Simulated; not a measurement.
## The substitutional impurity Y_Zr in ZrO2 (P2_1/c) at charge −1

How does the lattice of ZrO2 (P2_1/c) respond to Y_Zr at charge −1, and which states lie at the filling edge? The model is a cell of 96 host atoms with 1 Zr taken out and 1 Y put in.

Calculated with an electronic-structure code; plane-wave PAW DFT, r2SCAN; relaxation and single points of a defect supercell at fixed charge in a uniform background.

### Step 1. The starting structure

The cell holds 96 atoms: 31 Zr, 64 O and 1 Y. Its edges and angles: a = 10.304 Å, b = 10.454 Å, c = 10.658 Å, α = 90.0°, β = 99.4°, γ = 90.0°. It derives from ZrO2 (space group P2_1/c). Nearest the centre at fractional (0.638, 0.521, 0.605): Y88 at 0.00 Å, O90 at 2.05 Å, O24 at 2.07 Å, O68 at 2.15 Å, O77 at 2.16 Å, O91 at 2.17 Å, O93 at 2.26 Å, O58 at 2.27 Å. The cell carries charge −1.

Screening for the image-charge correction: ε∞ = principal values (4.99, 5.46, 5.48), ε0 = principal values (17.55, 22.75, 24.92), computed on the host (DFPT, PBEsol, on the r2SCAN cell), and a cell off the functional's own equilibrium shifts the ionic part.

The cell's shortest repeat is 10.3 Å.

### Step 2. Relaxation, r2SCAN

Each atom starts 0.05 Å or so off its site in a random direction. Forces are taken at one point at (¼, ¼, ¼). The cell holds 1 electron more than the neutral one, with a uniform background that keeps it neutral on the whole.

qm1.relax/input.yaml

```yaml
crystal:
  lattice:
    - [5.15224356, 0.0, 0.00176417]
    - [0.0, 5.22701853, 0.0]
    - [-0.87177064, 0.0, 5.25741753]
  atoms:
    - { symbol: Zr, position: [0.7238563, 0.95788826, 0.79024022] }
    - { symbol: Zr, position: [0.7238563, 0.54211174, 0.29024022] }
    - { symbol: Zr, position: [0.2761437, 0.45788826, 0.70975978] }
    - { symbol: Zr, position: [0.2761437, 0.04211174, 0.20975978] }
    - { symbol: O, position: [0.06920479, 0.16631108, 0.84402479] }
    - { symbol: O, position: [0.06920479, 0.33368892, 0.34402479] }
    - { symbol: O, position: [0.55039684, 0.25737204, 0.0220931] }
    - { symbol: O, position: [0.44960316, 0.75737204, 0.4779069] }
    - { symbol: O, position: [0.55039684, 0.24262796, 0.5220931] }
    - { symbol: O, position: [0.44960316, 0.74262796, 0.9779069] }
    - { symbol: O, position: [0.93079521, 0.66631108, 0.65597521] }
    - { symbol: O, position: [0.93079521, 0.83368892, 0.15597521] }
  supercell: [2, 2, 2]
  defects: [{ substitution: { at: 87, symbol: "Y" } }]
total_charge: -1
basis:
  ecutwfc: 500
  xc_grid: 2
hamiltonian:
  xc: r2scan
  pseudopotentials: { kind: paw, paw: { folder: soft_1 } }
kpoints:
  mp_grid: { grid: [1, 1, 1], shift: [0.25, 0.25, 0.25] }
scf:
  occupations: { method: fixed }
  max_iter: 60
output:
  forces: true
  charged_corrections:
    epsilon: [[5.41, 0.0, 0.17], [0.0, 5.46, 0.0], [0.17, 0.0, 5.06]]
    static_epsilon: [[24.57, 0.0, 1.56], [0.0, 22.75, 0.0], [1.56, 0.0, 17.9]]
relax:
  f_tol: 0.02
  max_steps: 80
  random_displacement: { amplitude: 0.05, seed: 7602 }
checkpoint:
  write: "../qm1.relax.run"
  compress: false
  write_wavefunctions: true
  write_every: 100000
```

Command:

```console
dft run input.yaml --threads 4 --pin off --max-ram 15073MiB --backend cpu --events-out ev --progress --plain --runs-dir out
```

Numbers of over 12 decimals in the logs are rounded to 6 here.

What it wrote:

```text
[... repeated set-up lines and file paths are left out, and long positions are rounded to six places ...]
Engine: dft, aarch64-unknown-linux-gnu
Pseudopotentials: kind: paw
Pseudopotential: Zr, paw, valence charge 12, recommended cutoff 500 eV (meta_gga), soft_1/Zr.paw
Pseudopotential: O, paw, valence charge 6, recommended cutoff 500 eV (meta_gga), soft_1/O.paw
Pseudopotential: Y, paw, valence charge 11, recommended cutoff 500 eV (meta_gga), soft_1/Y.paw
Functional definition: r2SCAN
  parameter k0 = 0.174
  parameter k1 = 0.065
  parameter a1 = 4.9479
  exchange = r2scan_x(k0 = k0, k1 = k1, a1 = a1)
  correlation = r2scan_c
Crystal: 96 atoms, lattice volume = 1132.759 Å³
Basis set: ecut = 500 eV, 28759 PW (Γ), exchange–correlation on 160×160×160 points (8 copies of the dense FFT grid, shifted against one another)
Bands: 480, of which v1, the nominal top of the filled ones, is band 384 counted from 1 (383 counted from 0)
Symmetry: 1 space group operations
k-points: 1
Non-local potential: Zr, projectors of the file, l = 0: 3, l = 1: 2, l = 2: 2, l = 3: 1
Non-local potential: O, projectors of the file, l = 0: 2, l = 1: 2, l = 2: 1
Non-local potential: Y, projectors of the file, l = 0: 3, l = 1: 2, l = 2: 2, l = 3: 1
PAW form: soft (Blöchl's): semilocal exchange-correlation on the pseudo side does not see the compensation charge
PAW frozen core: Zr, regenerated for the run's functional (the file was generated under x = pbe(κ = 0.804, μ = 0.219515), c = pbe(β = 0.066725))
PAW frozen core: O, regenerated for the run's functional (the file was generated under x = pbe(κ = 0.804, μ = 0.219515), c = pbe(β = 0.066725))
PAW frozen core: Y, regenerated for the run's functional (the file was generated under x = pbe(κ = 0.804, μ = 0.219515), c = pbe(β = 0.066725))
PAW one-centre angular grid: Zr, 590 points (default); XC on 160 Gauss nodes
PAW one-centre angular grid: O, 302 points (default); XC on 160 Gauss nodes
PAW one-centre angular grid: Y, 590 points (default); XC on 160 Gauss nodes
Initial density: superposition of atomic densities (chi_scale 0.1, normalization cell, long waves kept (reshape's long-wave potential 0.07 eV rms))
Initial wavefunctions: pseudopotential atomic-orbital guess
Functional: x = r2scan, c = r2scan; τ floored in thin density (d = 2e-4 eV/Å³)
SCF iter   1: F=—  HF=-170469.418065 eV  |F-HF|=—  |Δ(HF+E_count)|=         —  Δρ=6.18e-2  dr2=4.62e1  dr2_τ=8.68e0  ethr=3.10e-3  ⟨swp⟩=5.0  Hψ=1317  notcnv=0  defer=93
preconditioner: auto → Resta (q_TF=auto, 2.557 Å⁻¹)  ε∞=3.7  [insulator: Δε(μ)=4.496 eV  Ē_g=17.847 eV  n_scr=316 (ndim 8)  ℏωp=29.3 eV  f_vac=0.000  ε∞_Penn≈3.7]
SCF iter   2: F=—  HF=-170470.780400 eV  |F-HF|=—  |Δ(HF+E_count)|=    1.36e0  Δρ=3.59e-2  dr2=1.03e1  dr2_τ=1.41e0  ethr=3.10e-3  ⟨swp⟩=2.0  Hψ=773  notcnv=0  defer=90
SCF iter   3: F=—  HF=-170473.367958 eV  |F-HF|=—  |Δ(HF+E_count)|=    2.59e0  Δρ=1.39e-2  dr2=2.67e0  dr2_τ=2.13e-1  ethr=1.34e-3  ⟨swp⟩=2.0  Hψ=544  notcnv=0  defer=91
SCF iter   4: F=—  HF=-170473.313419 eV  |F-HF|=—  |Δ(HF+E_count)|=   5.45e-2  Δρ=3.24e-3  dr2=9.95e-2  dr2_τ=8.28e-3  ethr=3.47e-4  ⟨swp⟩=2.0  Hψ=745  notcnv=0  defer=94
SCF iter   5: F=—  HF=-170473.340617 eV  |F-HF|=—  |Δ(HF+E_count)|=   2.72e-2  Δρ=1.54e-3  dr2=2.27e-2  dr2_τ=2.63e-3  ethr=1.30e-5  ⟨swp⟩=2.0  Hψ=773  notcnv=0  defer=94
SCF iter   6: F=—  HF=-170473.337877 eV  |F-HF|=—  |Δ(HF+E_count)|=   2.74e-3  Δρ=4.91e-4  dr2=2.33e-3  dr2_τ=2.97e-4  ethr=2.96e-6  ⟨swp⟩=2.0  Hψ=650  notcnv=0  defer=94
SCF iter   7: F=—  HF=-170473.336008 eV  |F-HF|=—  |Δ(HF+E_count)|=   1.87e-3  Δρ=9.34e-5  dr2=9.91e-5  dr2_τ=1.12e-5  ethr=3.04e-7  ⟨swp⟩=2.0  Hψ=649  notcnv=0  defer=94
SCF iter   8: F=—  HF=-170473.336046 eV  |F-HF|=—  |Δ(HF+E_count)|=   3.78e-5  Δρ=4.18e-5  dr2=1.73e-5  dr2_τ=1.71e-6  ethr=1.29e-8  ⟨swp⟩=2.0  Hψ=619  notcnv=0  defer=94
SCF iter   9: F=-170473.336045 eV  HF=-170473.336046 eV  |F-HF|=7.74e-7  |Δ(HF+E_count)|=   2.76e-7  Δρ=1.46e-5  dr2=1.97e-6  dr2_τ=2.77e-7  ethr=1.30e-9  ⟨swp⟩=4.0  Hψ=1446  notcnv=0
SCF 1 converged in 9 iterations: F = -170473.336045 eV  dr2 = 1.97e-6
  greatest PAW one-centre occupation: 1.005 electrons in one spin orbital (limit 2), on the Zr atom at site 51 (counted from 0), in its partial waves of l = 0
relax step   1: F+E_penalty+E_count = -170473.33604497 eV  Δ(F+E_penalty+E_count) = +0.000e0 eV  max|allowed force component| = 3.054e0 eV/Å  Δτ_max = 0.0000 Å  (9 SCF iters, dr2 threshold 1.00e-5 eV, accepted)
[... the SCF cycles and remarks between the steps are left out from here to the last step ...]
relax step   2: F+E_penalty+E_count = -170475.35505564 eV  Δ(F+E_penalty+E_count) = -2.019e0 eV  max|allowed force component| = 1.053e0 eV/Å  Δτ_max = 0.1909 Å  (7 SCF iters, dr2 threshold 1.00e-4 eV, accepted)
relax step   3: F+E_penalty+E_count = -170476.25330207 eV  Δ(F+E_penalty+E_count) = -8.982e-1 eV  max|allowed force component| = 2.159e-1 eV/Å  Δτ_max = 0.0989 Å  (7 SCF iters, dr2 threshold 6.93e-5 eV, accepted)
relax step   4: F+E_penalty+E_count = -170476.27475842 eV  Δ(F+E_penalty+E_count) = -2.146e-2 eV  max|allowed force component| = 5.302e-2 eV/Å  Δτ_max = 0.0212 Å  (6 SCF iters, dr2 threshold 2.91e-6 eV, accepted)
SCF iter   1: F=—  HF=-170476.275604 eV  |F-HF|=—  |Δ(HF+E_count)|=         —  Δρ=3.33e-4  dr2=1.28e-3  dr2_τ=1.86e-2  ethr=1.31e-6  ⟨swp⟩=4.0  Hψ=911  notcnv=0  defer=94
SCF iter   2: F=—  HF=-170476.278073 eV  |F-HF|=—  |Δ(HF+E_count)|=   2.47e-3  Δρ=1.87e-4  dr2=2.98e-4  dr2_τ=2.47e-5  ethr=1.67e-7  ⟨swp⟩=2.0  Hψ=885  notcnv=0  defer=94
SCF iter   3: F=—  HF=-170476.278064 eV  |F-HF|=—  |Δ(HF+E_count)|=   9.21e-6  Δρ=5.44e-5  dr2=2.15e-5  dr2_τ=5.09e-6  ethr=3.88e-8  ⟨swp⟩=2.0  Hψ=586  notcnv=0  defer=89
SCF iter   4: F=—  HF=-170476.276242 eV  |F-HF|=—  |Δ(HF+E_count)|=   1.82e-3  Δρ=2.46e-5  dr2=4.35e-6  dr2_τ=7.10e-7  ethr=2.81e-9  ⟨swp⟩=2.0  Hψ=647  notcnv=0  defer=89
SCF iter   5: F=—  HF=-170476.276243 eV  |F-HF|=—  |Δ(HF+E_count)|=   9.84e-7  Δρ=9.54e-6  dr2=6.71e-7  dr2_τ=9.03e-8  ethr=5.67e-10  ⟨swp⟩=2.0  Hψ=647  notcnv=0  defer=89
SCF iter   6: F=-170476.276244 eV  HF=-170476.276244 eV  |F-HF|=1.34e-8  |Δ(HF+E_count)|=   2.62e-7  Δρ=2.22e-6  dr2=3.94e-8  dr2_τ=3.42e-9  ethr=1.30e-11  ⟨swp⟩=3.0  Hψ=1513  notcnv=0
SCF 5 converged in 6 iterations: F = -170476.276244 eV  dr2 = 3.94e-8
relax step   5: F+E_penalty+E_count = -170476.27624362 eV  Δ(F+E_penalty+E_count) = -1.485e-3 eV  max|allowed force component| = 1.197e-2 eV/Å  Δτ_max = 0.0044 Å  (6 SCF iters, accepted)
NSCF: frozen V_eff on 1 k-points
the band table was solved once a step of the walk had ended and its energy, with any forces and stress, was formed, with the checks that follow a solve (2000 applications of the Hamiltonian). They found nothing against the state; [...]
iter 1 solved again at ethr=5.17e-12 eV; its pass at ethr=3.10e-3 eV (dr2=3.97e-8 eV) is discarded
SCF iter   1: F=—  HF=-170476.276244 eV  |F-HF|=—  |Δ(HF+E_count)|=         —  Δρ=2.22e-6  dr2=3.94e-8  dr2_τ=3.41e-9  ethr=5.17e-12  ⟨swp⟩=1.0  Hψ=1330  notcnv=0
SCF iter   2: F=-170476.276244 eV  HF=-170476.276244 eV  |F-HF|=1.01e-8  |Δ(HF+E_count)|=   1.24e-8  Δρ=1.20e-6  dr2=1.22e-8  dr2_τ=1.25e-9  ethr=5.12e-12  ⟨swp⟩=3.0  Hψ=1096  notcnv=0
SCF 6 converged in 2 iterations: F = -170476.276244 eV  dr2 = 1.22e-8
NSCF: frozen V_eff on 1 k-points
the band table was solved once a step of the walk had ended and its energy, with any forces and stress, was formed, with the checks that follow a solve (1345 applications of the Hamiltonian). They found nothing against the state; [...]
SCF converged after 2 iterations
Free energy (F): -170476.276244 eV
Harris-Foulkes:  -170476.276244 eV  (|F-HF|=1.01e-8)
Internal energy: -170476.276244 eV  (E = F + TS)
E sigma→0 (E₀):  -170476.276244 eV
Fermi energy:    9.928031 eV
--- Per-component energies (eV) ---
  E_band       = -3599.320102
  E_kinetic    = 21071.264323
  E_local      = -39834.873368  (includes V_loc(G=0)·N_el)
  E_nonlocal   = 5554.980447
  E_hartree    = 13910.712568
  E_xc         = -9426.056733
  E_vxc        = -13163.152835  (∫ρ·V_xc dr)
  E_paw        = -105773.687543  (= ΣΔE_a)
  E_vpaw       = -5852.008212  (= ΣTr[D̂ρ^β])
  E_aug_tail   = 0.017014  (compensation charges beyond the density's cutoff)
  E_vtau       = 803.025674  (kinetic-family band-sum trace: ∫τ·v_τ [+ j·A + Jᵃ·Aᵃ] dr)
  E_ewald      = -55971.327770
  E_core_change = -7.305181  (= ΣΔE_core)
  E_smearing   = -0.000000  (= −TS)
  E_closure    = 0.000000  (closes the sum)
  E_deformation_potential = -20.144988  (in the stress; not in F)
  Σ components = -170476.276244   (vs F -170476.276244, Δ=0.00e0)
--- Forces (eV/Å), atoms counted from 1 ---
  atom   1  Zr     0.00203393    -0.00785079     0.00076884
  atom   2  Zr    -0.00081616     0.00596576    -0.00816728
  [... 21 atoms left out ...]
  atom  24  O     -0.00065588     0.00757552    -0.00087250
  [... 33 atoms left out ...]
  atom  58  O     -0.00507727     0.00097978    -0.00178798
  [... 9 atoms left out ...]
  atom  68  O      0.00381388    -0.00009911    -0.00036538
  [... 8 atoms left out ...]
  atom  77  O      0.00086616     0.00314848    -0.00050104
  [... 9 atoms left out ...]
  atom  87  Zr    -0.00254881     0.00000082     0.00256828
  atom  88  Y     -0.00881937     0.00503397    -0.00019713
  [... 1 atom left out ...]
  atom  90  O     -0.00024610    -0.00300823    -0.00391907
  atom  91  O      0.00218082     0.00206310    -0.00056303
  [... 1 atom left out ...]
  atom  93  O      0.00587195     0.00832494     0.00052616
  [... 3 atoms left out ...]
  max |Σ_I F_I| component: 7.66e-4 eV/Å
--- Charged-cell corrections in eV (Makov–Payne, q = -1.000 e, ε = [[24.570, 0.000, 1.560], [0.000, 22.750, 0.000], [1.560, 0.000, 17.900]]) ---
  F (periodic)     = -170476.276244  (uncorrected; the corrections below are reported, never added to it)
  E_corr1          = +0.090423  (monopole, q²α_M/2ε̄L, of the cell on which ε is isotropic)
  F Makov-Payne    = -170476.185821  (F + E_corr1; no measured alignment; for a localised charge, not one spread in a band: unchecked)
  no potential alignment in this run, which stands beside a crystal: run the host's input off dft write-host-input, and read the two finished runs by dft place-levels (neither reads a slab, a wire or a sheet, whose cell leaves a vacuum)
--- Band table (eV) ---
  k-point 0: bands = ["-39.0315", "-39.0254", "-39.0199", "-39.0165", [... 472 left out ...] "17.5380", "17.5692", "17.6145", "17.6376"]
--- Relaxed structure (5 steps of the walk, 5 accepted, 0 SCFs on fresh bases) ---
  F+E_penalty+E_count = -170476.27624362 eV   max|allowed force component| = 1.197e-2 eV/Å
  atoms:
    - { symbol: Zr, position: [0.360832, 0.478749, 0.394675] }
    - { symbol: Zr, position: [0.362547, 0.271651, 0.145771] }
    [... 21 atoms left out ...]
    - { symbol: O, position: [0.452717, 0.415067, 0.574733] }
    [... 33 atoms left out ...]
    - { symbol: O, position: [0.730571, 0.365194, 0.486686] }
    [... 9 atoms left out ...]
    - { symbol: O, position: [0.732165, 0.371425, 0.746335] }
    [... 8 atoms left out ...]
    - { symbol: O, position: [0.530182, 0.584085, 0.412121] }
    [... 9 atoms left out ...]
    - { symbol: Zr, position: [0.637573, 0.729504, 0.854308] }
    - { symbol: Y, position: [0.638727, 0.517531, 0.605513] }
    [... 1 atom left out ...]
    - { symbol: O, position: [0.533778, 0.677440, 0.674702] }
    - { symbol: O, position: [0.781081, 0.633016, 0.505144] }
    [... 1 atom left out ...]
    - { symbol: O, position: [0.780932, 0.624622, 0.766138] }
    [... 3 atoms left out ...]
```

It took 4 min on 4 threads of Arm Neoverse V2, shared host; peak memory 4.2 GiB.

The steps of the relaxation:

```tsv
step	energy less that of the first step (eV)	largest force component (eV/Å)
1	0.0000	3.0539
2	-2.0190	1.0528
3	-2.9173	0.2159
4	-2.9387	0.0530
5	-2.9402	0.0120
```

The atoms that moved most (Å, from the sites as typed, ahead of the random displacement):

```tsv
atom	dx	dy	dz	length
O24	-0.125	-0.020	-0.035	0.132
O68	0.063	-0.078	0.077	0.126
O90	-0.014	0.109	0.027	0.113
O77	-0.029	0.008	-0.105	0.109
O91	0.070	0.044	-0.063	0.104
O58	0.063	-0.066	-0.025	0.094
O93	0.050	0.033	0.053	0.080
O10	-0.076	-0.013	-0.017	0.079
```

The largest force component ends at 0.0120 eV/Å, within the tolerance of 0.02 eV/Å. The energy fell by 2.94 eV, counted from the randomly displaced start.

Neighbours of Y88 at the end:

```tsv
atom	distance (Å)
O24	2.173
O90	2.184
O68	2.245
O77	2.287
O91	2.295
O58	2.330
O93	2.348
Zr1	3.364
```

[end of part 1 of 2]

[Logs are printed without paths, hosts, clocks, repeated set-up lines and the standing remarks that a program may print on its own settings, such as how far it seeks lower states.]

[Hosts, paths, dates, database ids (printed as entryN), source tags and the programs' standing remarks are cut or masked in the printed files.]

[A defect's name tells the site on which it was built; relaxed atoms can leave that site.]

[For some hosts the program warned that the k-mesh of the response run may be too coarse for force constants and the static dielectric constant; such warnings are not shown here.]
